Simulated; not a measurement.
**The interstitial Na_i (void) in GaN (F-43m) at charge +1**

How does the lattice of GaN (F-43m) respond to Na_i (void) at charge +1, and which states lie at the filling edge? The model is a cell of 54 host atoms with 1 Na put in.

Method: plane-wave PAW DFT, r2SCAN; relaxation and single points of a defect supercell at fixed charge in a uniform background.

### 1. Starting point

The cell holds 55 atoms: 27 Ga, 27 N and 1 Na. Its edges and angles: a = 9.542 Å, b = 9.542 Å, c = 9.542 Å, α = 60.0°, β = 60.0°, γ = 60.0°. It derives from GaN (space group F-43m). Nearest the centre at fractional (0.250, 0.250, 0.917): Na55 at 0.00 Å, Ga25 at 1.95 Å, Ga7 at 1.95 Å, Ga19 at 1.95 Å, Ga29 at 1.95 Å, N20 at 2.25 Å, N8 at 2.25 Å, N2 at 2.25 Å. The cell carries charge +1.

As a file:

```xyz
55
Lattice="0.0000 6.7473 6.7473 6.7473 0.0000 6.7473 6.7473 6.7473 0.0000" Properties=species:S:1:pos:R:3 pbc="T T T"
Ga    0.0000    0.0000    0.0000
N     1.1245    1.1245    1.1245
Ga    2.2491    2.2491    0.0000
N     3.3736    3.3736    1.1245
Ga    4.4982    4.4982    0.0000
N     5.6227    5.6227    1.1245
Ga    2.2491    0.0000    2.2491
N     3.3736    1.1245    3.3736
Ga    4.4982    2.2491    2.2491
N     5.6227    3.3736    3.3736
Ga    6.7473    4.4982    2.2491
N     7.8718    5.6227    3.3736
Ga    4.4982    0.0000    4.4982
N     5.6227    1.1245    5.6227
Ga    6.7473    2.2491    4.4982
N     7.8718    3.3736    5.6227
Ga    8.9964    4.4982    4.4982
N    10.1209    5.6227    5.6227
Ga    0.0000    2.2491    2.2491
N     1.1245    3.3736    3.3736
Ga    2.2491    4.4982    2.2491
N     3.3736    5.6227    3.3736
Ga    4.4982    6.7473    2.2491
N     5.6227    7.8718    3.3736
Ga    2.2491    2.2491    4.4982
N     3.3736    3.3736    5.6227
Ga    4.4982    4.4982    4.4982
N     5.6227    5.6227    5.6227
Ga    6.7473    6.7473    4.4982
N     7.8718    7.8718    5.6227
Ga    4.4982    2.2491    6.7473
N     5.6227    3.3736    7.8718
Ga    6.7473    4.4982    6.7473
N     7.8718    5.6227    7.8718
Ga    8.9964    6.7473    6.7473
N    10.1209    7.8718    7.8718
Ga    0.0000    4.4982    4.4982
N     1.1245    5.6227    5.6227
Ga    2.2491    6.7473    4.4982
N     3.3736    7.8718    5.6227
Ga    4.4982    8.9964    4.4982
N     5.6227   10.1209    5.6227
Ga    2.2491    4.4982    6.7473
N     3.3736    5.6227    7.8718
Ga    4.4982    6.7473    6.7473
N     5.6227    7.8718    7.8718
Ga    6.7473    8.9964    6.7473
N     7.8718   10.1209    7.8718
Ga    4.4982    4.4982    8.9964
N     5.6227    5.6227   10.1209
Ga    6.7473    6.7473    8.9964
N     7.8718    7.8718   10.1209
Ga    8.9964    8.9964    8.9964
N    10.1209   10.1209   10.1209
Na    7.8718    7.8718    3.3736
```

Screening for the image-charge correction: ε∞ = 6.00, ε0 = 10.56, computed on the host (DFPT, PBEsol, on the r2SCAN cell), and a cell off the functional's own equilibrium shifts the ionic part.

The cell's shortest repeat is 9.5 Å.

### 2. Relaxation, r2SCAN

Random displacements of about 0.05 Å break the site symmetry at the start, so that the relaxation can reach a distorted minimum if there is one. Forces are taken on a 2×2×2 shifted mesh. The cell holds 1 electron fewer than the neutral one, with a uniform background that keeps it neutral on the whole.

Input file qp1.relax/input.yaml:

```yaml
crystal:
  lattice:
    - [0.0, 6.74729083, 6.74729083]
    - [6.74729083, 0.0, 6.74729083]
    - [6.74729083, 6.74729083, 0.0]
  atoms:
    - { symbol: Ga, position: [0.0, 0.0, 0.0] }
    - { symbol: "N", position: [0.08333333, 0.08333333, 0.08333333] }
    - { symbol: Ga, position: [0.0, 0.0, 0.33333333] }
    - { symbol: "N", position: [0.08333333, 0.08333333, 0.41666667] }
    - { symbol: Ga, position: [0.0, 0.0, 0.66666667] }
    - { symbol: "N", position: [0.08333333, 0.08333333, 0.75] }
    - { symbol: Ga, position: [0.0, 0.33333333, 0.0] }
    - { symbol: "N", position: [0.08333333, 0.41666667, 0.08333333] }
    - { symbol: Ga, position: [0.0, 0.33333333, 0.33333333] }
    - { symbol: "N", position: [0.08333333, 0.41666667, 0.41666667] }
    - { symbol: Ga, position: [0.0, 0.33333333, 0.66666667] }
    - { symbol: "N", position: [0.08333333, 0.41666667, 0.75] }
    - { symbol: Ga, position: [0.0, 0.66666667, 0.0] }
    - { symbol: "N", position: [0.08333333, 0.75, 0.08333333] }
    - { symbol: Ga, position: [0.0, 0.66666667, 0.33333333] }
    - { symbol: "N", position: [0.08333333, 0.75, 0.41666667] }
    - { symbol: Ga, position: [0.0, 0.66666667, 0.66666667] }
    - { symbol: "N", position: [0.08333333, 0.75, 0.75] }
    - { symbol: Ga, position: [0.33333333, 0.0, 0.0] }
    - { symbol: "N", position: [0.41666667, 0.08333333, 0.08333333] }
    - { symbol: Ga, position: [0.33333333, 0.0, 0.33333333] }
    - { symbol: "N", position: [0.41666667, 0.08333333, 0.41666667] }
    - { symbol: Ga, position: [0.33333333, 0.0, 0.66666667] }
    - { symbol: "N", position: [0.41666667, 0.08333333, 0.75] }
    - { symbol: Ga, position: [0.33333333, 0.33333333, 0.0] }
    - { symbol: "N", position: [0.41666667, 0.41666667, 0.08333333] }
    - { symbol: Ga, position: [0.33333333, 0.33333333, 0.33333333] }
    - { symbol: "N", position: [0.41666667, 0.41666667, 0.41666667] }
    - { symbol: Ga, position: [0.33333333, 0.33333333, 0.66666667] }
    - { symbol: "N", position: [0.41666667, 0.41666667, 0.75] }
    - { symbol: Ga, position: [0.33333333, 0.66666667, 0.0] }
    - { symbol: "N", position: [0.41666667, 0.75, 0.08333333] }
    - { symbol: Ga, position: [0.33333333, 0.66666667, 0.33333333] }
    - { symbol: "N", position: [0.41666667, 0.75, 0.41666667] }
    - { symbol: Ga, position: [0.33333333, 0.66666667, 0.66666667] }
    - { symbol: "N", position: [0.41666667, 0.75, 0.75] }
    - { symbol: Ga, position: [0.66666667, 0.0, 0.0] }
    - { symbol: "N", position: [0.75, 0.08333333, 0.08333333] }
    - { symbol: Ga, position: [0.66666667, 0.0, 0.33333333] }
    - { symbol: "N", position: [0.75, 0.08333333, 0.41666667] }
    - { symbol: Ga, position: [0.66666667, 0.0, 0.66666667] }
    - { symbol: "N", position: [0.75, 0.08333333, 0.75] }
    - { symbol: Ga, position: [0.66666667, 0.33333333, 0.0] }
    - { symbol: "N", position: [0.75, 0.41666667, 0.08333333] }
    - { symbol: Ga, position: [0.66666667, 0.33333333, 0.33333333] }
    - { symbol: "N", position: [0.75, 0.41666667, 0.41666667] }
    - { symbol: Ga, position: [0.66666667, 0.33333333, 0.66666667] }
    - { symbol: "N", position: [0.75, 0.41666667, 0.75] }
    - { symbol: Ga, position: [0.66666667, 0.66666667, 0.0] }
    - { symbol: "N", position: [0.75, 0.75, 0.08333333] }
    - { symbol: Ga, position: [0.66666667, 0.66666667, 0.33333333] }
    - { symbol: "N", position: [0.75, 0.75, 0.41666667] }
    - { symbol: Ga, position: [0.66666667, 0.66666667, 0.66666667] }
    - { symbol: "N", position: [0.75, 0.75, 0.75] }
    - { symbol: Na, position: [0.25, 0.25, 0.916667] }
  host:
    repeats: [3, 3, 3]
    atoms:
      - { symbol: Ga, position: [0.0, 0.0, 0.0] }
      - { symbol: "N", position: [0.25, 0.25, 0.25] }
total_charge: 1
basis:
  ecutwfc: 500
  xc_grid: 2
hamiltonian:
  xc: r2scan
  pseudopotentials: { kind: paw, paw: { folder: soft_1 } }
kpoints:
  mp_grid: { grid: [2, 2, 2], shift: [0.5, 0.5, 0.5] }
scf:
  occupations: { method: fixed }
  max_iter: 80
output:
  forces: true
  charged_corrections:
    epsilon: 6.0
    static_epsilon: 10.56
    defect_position: [0.25, 0.25, 0.916667]
relax:
  f_tol: 0.02
  max_steps: 80
  random_displacement: { amplitude: 0.05, seed: 3492 }
checkpoint:
  write: "../qp1.relax.run"
  compress: false
  write_wavefunctions: true
  write_every: 100000
```

Run with:

```
dft run input.yaml --threads 4 --pin off --max-ram 7536MiB --backend cpu --events-out ev --progress --plain --runs-dir out
```

Numbers of over 12 decimals in the logs are rounded to 6 here.

The log of the run:

```text
[... repeated set-up lines and file paths are left out, and long positions are rounded to six places ...]
Engine: dft, aarch64-unknown-linux-gnu
Pseudopotentials: kind: paw
Pseudopotential: Ga, paw, valence charge 13, recommended cutoff 500 eV (meta_gga), soft_1/Ga.paw
Pseudopotential: N, paw, valence charge 5, recommended cutoff 500 eV (meta_gga), soft_1/N.paw
Pseudopotential: Na, paw, valence charge 9, recommended cutoff 500 eV (meta_gga), soft_1/Na.paw
Functional definition: r2SCAN
  parameter k0 = 0.174
  parameter k1 = 0.065
  parameter a1 = 4.9479
  exchange = r2scan_x(k0 = k0, k1 = k1, a1 = a1)
  correlation = r2scan_c
Crystal: 55 atoms, lattice volume = 614.353 Å³
Basis set: ecut = 500 eV, 15593 PW (Γ), exchange–correlation on 144×144×144 points (8 copies of the dense FFT grid, shifted against one another)
Bands: 302, of which v1, the nominal top of the filled ones, is band 247 counted from 1 (246 counted from 0)
Symmetry: 1 space group operations
k-points: 4 of 8 (time reversal used)
Non-local potential: Ga, projectors of the file, l = 0: 2, l = 1: 2, l = 2: 3, l = 3: 1
Non-local potential: N, projectors of the file, l = 0: 2, l = 1: 2, l = 2: 1
Non-local potential: Na, projectors of the file, l = 0: 3, l = 1: 2, l = 2: 1
PAW form: soft (Blöchl's): semilocal exchange-correlation on the pseudo side does not see the compensation charge
PAW frozen core: Ga, regenerated for the run's functional (the file was generated under x = pbe(κ = 0.804, μ = 0.219515), c = pbe(β = 0.066725))
PAW frozen core: N, regenerated for the run's functional (the file was generated under x = pbe(κ = 0.804, μ = 0.219515), c = pbe(β = 0.066725))
PAW frozen core: Na, regenerated for the run's functional (the file was generated under x = pbe(κ = 0.804, μ = 0.219515), c = pbe(β = 0.066725))
PAW one-centre angular grid: Ga, 590 points (default); XC on 160 Gauss nodes
PAW one-centre angular grid: N, 302 points (default); XC on 160 Gauss nodes
PAW one-centre angular grid: Na, 302 points (default); XC on 317 of its mesh's 2451 points in the sphere
Initial density: superposition of atomic densities (chi_scale 0.1, normalization cell, long waves kept (reshape's long-wave potential 0.19 eV rms))
Initial wavefunctions: pseudopotential atomic-orbital guess
Functional: x = r2scan, c = r2scan; τ floored in thin density (d = 2e-4 eV/Å³)
SCF iter   1: F=—  HF=-114269.264491 eV  |F-HF|=—  |Δ(HF+E_count)|=         —  Δρ=1.22e-1  dr2=7.21e1  dr2_τ=7.60e0  ethr=3.10e-3  ⟨swp⟩=4.2  Hψ=3358  notcnv=0  defer=212
preconditioner: auto → Resta (q_TF=auto, 2.631 Å⁻¹)  ε∞=4.3  [insulator: Δε(μ)=3.133 eV  Ē_g=18.300 eV  n_scr=168 (ndim 8)  ℏωp=33.2 eV  f_vac=0.000  ε∞_Penn≈4.3]
SCF iter   2: F=—  HF=-114253.257608 eV  |F-HF|=—  |Δ(HF+E_count)|=    1.60e1  Δρ=5.38e-2  dr2=1.11e1  dr2_τ=9.54e-1  ethr=3.10e-3  ⟨swp⟩=3.0  Hψ=2328  notcnv=0  defer=210
SCF iter   3: F=—  HF=-114253.648202 eV  |F-HF|=—  |Δ(HF+E_count)|=   3.91e-1  Δρ=1.76e-2  dr2=1.60e0  dr2_τ=1.14e-1  ethr=2.25e-3  ⟨swp⟩=2.0  Hψ=1251  notcnv=0  defer=208
SCF iter   4: F=—  HF=-114253.541220 eV  |F-HF|=—  |Δ(HF+E_count)|=   1.07e-1  Δρ=4.20e-3  dr2=6.83e-2  dr2_τ=4.09e-3  ethr=3.25e-4  ⟨swp⟩=3.0  Hψ=2302  notcnv=0  defer=210
SCF iter   5: F=—  HF=-114253.585614 eV  |F-HF|=—  |Δ(HF+E_count)|=   4.44e-2  Δρ=1.94e-3  dr2=2.17e-2  dr2_τ=3.06e-3  ethr=1.38e-5  ⟨swp⟩=2.2  Hψ=1987  notcnv=0  defer=212
SCF iter   6: F=—  HF=-114253.579083 eV  |F-HF|=—  |Δ(HF+E_count)|=   6.53e-3  Δρ=3.84e-4  dr2=9.35e-4  dr2_τ=3.89e-5  ethr=4.39e-6  ⟨swp⟩=2.0  Hψ=1986  notcnv=0  defer=212
SCF iter   7: F=—  HF=-114253.579105 eV  |F-HF|=—  |Δ(HF+E_count)|=   2.17e-5  Δρ=1.37e-4  dr2=7.21e-5  dr2_τ=6.84e-6  ethr=1.89e-7  ⟨swp⟩=2.0  Hψ=2183  notcnv=0  defer=212
SCF iter   8: F=—  HF=-114253.579163 eV  |F-HF|=—  |Δ(HF+E_count)|=   5.78e-5  Δρ=5.35e-5  dr2=1.53e-5  dr2_τ=1.46e-6  ethr=2.02e-9  ⟨swp⟩=5.0  Hψ=4186  notcnv=0
SCF iter   9: F=-114253.579166 eV  HF=-114253.579166 eV  |F-HF|=2.29e-7  |Δ(HF+E_count)|=   2.94e-6  Δρ=1.85e-5  dr2=1.61e-6  dr2_τ=1.15e-7  ethr=2.02e-9  ⟨swp⟩=4.0  Hψ=3769  notcnv=0
SCF 1 converged in 9 iterations: F = -114253.579166 eV  dr2 = 1.61e-6
  greatest PAW one-centre occupation: 1.002 electrons in one spin orbital (limit 2), on the Na atom at site 54 (counted from 0), in its partial waves of l = 0
relax step   1: F+E_penalty+E_count = -114253.57916606 eV  Δ(F+E_penalty+E_count) = +0.000e0 eV  max|allowed force component| = 5.172e0 eV/Å  Δτ_max = 0.0000 Å  (9 SCF iters, dr2 threshold 1.00e-5 eV, accepted)
[... the SCF cycles and remarks between the steps are left out from here to the last step ...]
relax step   2: F+E_penalty+E_count = -114256.67266666 eV  Δ(F+E_penalty+E_count) = -3.094e0 eV  max|allowed force component| = 1.937e0 eV/Å  Δτ_max = 0.1415 Å  (7 SCF iters, dr2 threshold 1.00e-4 eV, accepted)
relax step   3: F+E_penalty+E_count = -114257.34132597 eV  Δ(F+E_penalty+E_count) = -6.687e-1 eV  max|allowed force component| = 1.024e-1 eV/Å  Δτ_max = 0.0897 Å  (6 SCF iters, dr2 threshold 1.00e-4 eV, accepted)
relax step   4: F+E_penalty+E_count = -114257.34464462 eV  Δ(F+E_penalty+E_count) = -3.319e-3 eV  max|allowed force component| = 2.054e-3 eV/Å  Δτ_max = 0.0062 Å  (6 SCF iters, dr2 threshold 6.55e-7 eV, accepted)
iter 1 solved again at ethr=6.48e-11 eV; its pass at ethr=3.10e-3 eV (dr2=3.20e-7 eV) is discarded
SCF iter   1: F=—  HF=-114257.344645 eV  |F-HF|=—  |Δ(HF+E_count)|=         —  Δρ=7.18e-6  dr2=3.20e-7  dr2_τ=2.05e-8  ethr=6.48e-11  ⟨swp⟩=1.0  Hψ=3064  notcnv=0  defer=201
SCF iter   2: F=-114257.344645 eV  HF=-114257.344645 eV  |F-HF|=4.80e-9  |Δ(HF+E_count)|=   6.91e-8  Δρ=3.74e-6  dr2=9.66e-8  dr2_τ=3.59e-9  ethr=2.02e-11  ⟨swp⟩=2.0  Hψ=4033  notcnv=0
SCF 5 converged in 2 iterations: F = -114257.344645 eV  dr2 = 9.66e-8
relax step   5: F+E_penalty+E_count = -114257.34464478 eV  Δ(F+E_penalty+E_count) = -1.605e-7 eV  max|allowed force component| = 2.057e-3 eV/Å  Δτ_max = 0.0000 Å  (2 SCF iters, accepted)
NSCF: frozen V_eff on 4 k-points
the band table was solved once a step of the walk had ended and its energy, with any forces and stress, was formed, with the checks that follow a solve (4671 applications of the Hamiltonian). They found nothing against the state; [...]
iter 1 solved again at ethr=1.96e-11 eV; its pass at ethr=3.10e-3 eV (dr2=9.66e-8 eV) is discarded
SCF iter   1: F=—  HF=-114257.344645 eV  |F-HF|=—  |Δ(HF+E_count)|=         —  Δρ=3.74e-6  dr2=9.66e-8  dr2_τ=3.60e-9  ethr=1.96e-11  ⟨swp⟩=1.0  Hψ=3364  notcnv=0
SCF iter   2: F=-114257.344645 eV  HF=-114257.344645 eV  |F-HF|=1.99e-9  |Δ(HF+E_count)|=   5.47e-9  Δρ=2.41e-6  dr2=4.14e-8  dr2_τ=5.61e-10  ethr=1.95e-11  ⟨swp⟩=3.0  Hψ=3184  notcnv=0
SCF 6 converged in 2 iterations: F = -114257.344645 eV  dr2 = 4.14e-8
NSCF: frozen V_eff on 4 k-points
the band table was solved once a step of the walk had ended and its energy, with any forces and stress, was formed, with the checks that follow a solve (3599 applications of the Hamiltonian). They found nothing against the state; [...]
SCF converged after 2 iterations
Free energy (F): -114257.344645 eV
Harris-Foulkes:  -114257.344645 eV  (|F-HF|=1.99e-9)
Internal energy: -114257.344645 eV  (E = F + TS)
E sigma→0 (E₀):  -114257.344645 eV
Fermi energy:    9.596412 eV
--- Per-component energies (eV) ---
  E_band       = -487.480587
  E_kinetic    = 6608.560109
  E_local      = -39101.548731  (includes V_loc(G=0)·N_el)
  E_nonlocal   = -1152.892416
  E_hartree    = 24543.932032
  E_xc         = -3160.021021
  E_vxc        = -3827.780016  (∫ρ·V_xc dr)
  E_paw        = -58111.931810  (= ΣΔE_a)
  E_vpaw       = -12311.347977  (= ΣTr[D̂ρ^β])
  E_aug_tail   = 0.000513  (compensation charges beyond the density's cutoff)
  E_vtau       = 209.665752  (kinetic-family band-sum trace: ∫τ·v_τ [+ j·A + Jᵃ·Aᵃ] dr)
  E_ewald      = -43864.986039
  E_core_change = -18.457281  (= ΣΔE_core)
  E_smearing   = -0.000000  (= −TS)
  E_closure    = -0.000000  (closes the sum)
  E_deformation_potential = 18.459761  (in the stress; not in F)
  Σ components = -114257.344645   (vs F -114257.344645, Δ=0.00e0)
--- Forces (eV/Å), atoms counted from 1 ---
  atom   1  Ga     0.00137477     0.00136167     0.00066382
  atom   2  N     -0.00001663    -0.00035932    -0.00099425
  [... 4 atoms left out ...]
  atom   7  Ga     0.00064591     0.00010036     0.00001217
  atom   8  N      0.00016181    -0.00088083    -0.00178125
  [... 3 atoms left out ...]
  atom  12  N     -0.00134202    -0.00025430     0.00066203
  [... 6 atoms left out ...]
  atom  19  Ga    -0.00110555     0.00154718    -0.00063105
  atom  20  N      0.00022724     0.00047000    -0.00030023
  [... 4 atoms left out ...]
  atom  25  Ga    -0.00087916     0.00193259    -0.00016882
  [... 3 atoms left out ...]
  atom  29  Ga    -0.00039336     0.00067148    -0.00086683
  atom  30  N     -0.00049266     0.00106084     0.00089213
  [... 24 atoms left out ...]
  atom  55  Na     0.00154241     0.00092124    -0.00102819
  max |Σ_I F_I| component: 6.00e-3 eV/Å
--- Charged-cell corrections in eV (Makov–Payne, q = +1.000 e, ε = 10.560) ---
  F (periodic)     = -114257.344645  (uncorrected; the corrections below are reported, never added to it)
  E_corr1          = +0.231646  (monopole, q²α_M/2εL)
  F Makov-Payne    = -114257.112999  (F + E_corr1; no measured alignment; for a localised charge, not one spread in a band: unchecked)
  no potential alignment in this run, which stands beside a crystal: run the host's input off dft write-host-input, and read the two finished runs by dft place-levels (neither reads a slab, a wire or a sheet, whose cell leaves a vacuum)
--- Band table (eV) ---
  k-point 0: bands = ["-44.1420", "-14.7448", "-14.7443", "-14.7442", [... 294 left out ...] "19.2035", "20.1747", "20.1837", "20.1841"]
  k-point 1: bands = ["-44.1420", "-14.7448", "-14.7443", "-14.7442", [... 294 left out ...] "19.2473", "19.4217", "19.7022", "19.7983"]
  [... further k-points left out ...]
--- Relaxed structure (5 steps of the walk, 5 accepted, 0 SCFs on fresh bases) ---
  F+E_penalty+E_count = -114257.34464478 eV   max|allowed force component| = 2.057e-3 eV/Å
  atoms:
    - { symbol: Ga, position: [-0.000385, 5.802644057077301e-5, -0.001060] }
    - { symbol: N, position: [0.083332, 0.083767, 0.082503] }
    [... 4 atoms left out ...]
    - { symbol: Ga, position: [-0.028663, 0.343004, 0.008878] }
    - { symbol: N, position: [0.083330, 0.416655, 0.082494] }
    [... 3 atoms left out ...]
    - { symbol: N, position: [0.083318, 0.416638, 0.749647] }
    [... 6 atoms left out ...]
    - { symbol: Ga, position: [0.342561, -0.028239, 0.008898] }
    - { symbol: N, position: [0.416195, 0.083777, 0.082496] }
    [... 4 atoms left out ...]
    - { symbol: Ga, position: [0.342552, 0.343051, 0.008879] }
    [... 3 atoms left out ...]
    - { symbol: Ga, position: [0.342560, 0.343020, 0.637634] }
    - { symbol: N, position: [0.416183, 0.416645, 0.749628] }
    [... 24 atoms left out ...]
    - { symbol: Na, position: [0.249784, 0.250199, 0.916062] }
```

The job ended after 5.3 min (4 threads of Arm Neoverse V1, shared host; peak memory 5.3 GiB; 21 min of CPU time).

Relaxation path:

```csv
step,energy less that of the first step (eV),largest force component (eV/Å)
1,0.0000,5.1719
2,-3.0935,1.9375
3,-3.7622,0.1024
4,-3.7655,0.0021
5,-3.7655,0.0021
```

The atoms that moved most (Å, from the sites as typed, ahead of the random displacement, the mean shift of all atoms taken out):

```csv
atom,dx,dy,dz,length
Ga25,0.128,0.128,0.128,0.222
Ga19,-0.128,0.128,-0.128,0.222
Ga29,-0.128,-0.128,0.128,0.222
Ga7,0.128,-0.128,-0.128,0.221
N26,0.060,0.060,0.060,0.104
N32,-0.060,0.060,-0.060,0.103
N28,-0.060,-0.060,0.060,0.103
N44,0.060,-0.060,-0.060,0.103
```

The largest force component ends at 0.0021 eV/Å, within the tolerance of 0.02 eV/Å. The energy fell by 3.77 eV, counted from the randomly displaced start.

Neighbours of Na55 at the end:

```csv
atom,distance (Å)
Ga29,2.169
Ga25,2.169
Ga19,2.169
Ga7,2.169
N24,2.246
N20,2.246
N30,2.246
N12,2.246
N2,2.246
N8,2.246
```

(Part 1 of 2 ends here.)

[Logs are printed without paths, hosts, clocks, repeated set-up lines and the standing remarks that a program may print on its own settings, such as how far it seeks lower states.]

[Hosts, paths, dates, database ids (printed as entryN), source tags and the programs' standing remarks are cut or masked in the printed files.]

[A defect's name tells the site on which it was built; relaxed atoms can leave that site.]

[For some hosts the program warned that the k-mesh of the response run may be too coarse for force constants and the static dielectric constant; such warnings are not shown here.]
